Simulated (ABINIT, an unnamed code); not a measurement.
Sr2SiS4 (P2_1/m), treated twice.

It takes space group P2_1/m (No. 11, monoclinic). The conventional cell has a = 6.609 Å, b = 6.660 Å, c = 8.262 Å, α = 90.00°, β = 108.22°, γ = 90.00°. Sr has 9 S at 2.96 to 3.80 Å and 4 Si at 3.51 to 3.93 Å nearest. Nearest to Sr lie 8 S at 3.04 to 3.46 Å and 3 Si at 3.71 to 3.89 Å. Nearest to Si lie 4 S at 2.12 to 2.13 Å and 7 Sr at 3.51 to 3.93 Å. Nearest to S lie 1 Si at 2.12 Å and 5 Sr at 3.03 to 3.80 Å. Nearest to S lie 1 Si at 2.13 Å and 4 Sr at 2.96 to 3.46 Å. Nearest to S lie 1 Si at 2.12 Å and 4 Sr at 3.01 to 3.13 Å. Farther neighbours and most contacts between anions are not listed.

```xyz
14
Lattice="6.6087 0.0000 0.0000 0.0000 6.6595 0.0000 -2.5827 0.0000 7.8482" Properties=species:S:1:pos:R:3 pbc="T T T"
Sr   -0.5836    4.9947    7.4700
Sr    4.6096    1.6649    0.3782
Sr    0.3772    4.9947    3.3690
Sr    3.6488    1.6649    4.4793
Si    2.7088    4.9947    6.2538
Si    1.3172    1.6649    1.5944
S     5.6993    4.9947    0.4833
S    -1.6733    1.6649    7.3650
S     4.4178    4.9947    4.9889
S    -0.3918    1.6649    2.8594
S     1.4689    3.3429    5.7861
S     2.5571    0.0131    2.0621
S     2.5571    3.3167    2.0621
S     1.4689    6.6464    5.7861
```

The cell and positions are those that the Materials Project relaxed with its own functionals (PBE, PBE+U or r2SCAN), kept fixed.

The first (ABINIT, G0W0 on LDA, norm-conserving files, 2×2×2 mesh, 267 bands, screening to 114.3 eV, Godby-Needs plasmon pole) moved the gap on the mesh from 2.77 eV to 4.54 eV.

Q: What gap does the second give (ABINIT, G0W0 on LDA, norm-conserving files, 2×2×2 mesh, 267 bands, screening to 114.3 eV, contour deformation)?

4.50 eV, that is −0.03 eV from the first. These two treatments agree here; that need not hold for other pole counts or grids.

In the G0W0 run levels were corrected at 2 k points alone, so a gap called «on the mesh» is the least over those, and an edge elsewhere would be missed.

The 2×2×2 mesh is coarse for this cell, which bears on the long-range parts of exchange and screening.

Wall times in the study that this comes from, which may hold more runs than are used here (ABINIT, LDA, Sr2SiS4, 14 atoms, cutoff 28 Ha), on shared hosts:

| run | k-mesh | bands | screening cutoff | frequencies | hardware | wall time |
| --- | --- | --- | --- | --- | --- | --- |
| SCF | 4×4×4 | – | – | – | 16 MPI ranks of Arm Neoverse N1 | 4.2 min |
| states at fixed density | 2×2×2 | 644 | – | – | 8 MPI ranks × 2 threads of Arm Neoverse N1 | 24 min |
| screening | 2×2×2 | 267 | 4.2 Ha | plasmon pole | 16 MPI ranks of Arm Neoverse N1 | 14 min |
| G0W0 self-energy | 2×2×2 | 267 | 4.2 Ha | plasmon pole | 16 MPI ranks of Arm Neoverse N1 | 1.7 min |
| screening | 2×2×2 | 267 | 4.2 Ha | – | 16 MPI ranks of Arm Neoverse N1 | 18 min |
| G0W0 self-energy | 2×2×2 | 267 | 4.2 Ha | contour deformation | 16 MPI ranks of Arm Neoverse N1 | 84 s |

Each time is that of one step. Some steps read the files of earlier runs, which need not all be listed here.

[Paths, hosts, dates, memory and timing lines, banners, echoed tables and standing remarks are left out of the program output.]

[Logs are printed without paths, hosts, clocks, repeated set-up lines and the standing remarks that a program may print on its own settings, such as how far it seeks lower states.]

[Runs of the session that timed out or met a known fault of the program may be left out.]

[Hosts, paths, dates, database ids (printed as entryN), source tags and the programs' standing remarks are cut or masked in the printed files.]

[G0W0 gaps are taken among the corrected bands and points alone; a level outside them can change the order at an edge.]

[Where the unnamed code stands beside ABINIT at settings called matched, ABINIT's density can come from a denser mesh and the files from another edition; pairs whose starting gaps differed by over 0.03 eV were left out, so agreement reads better than it is.]
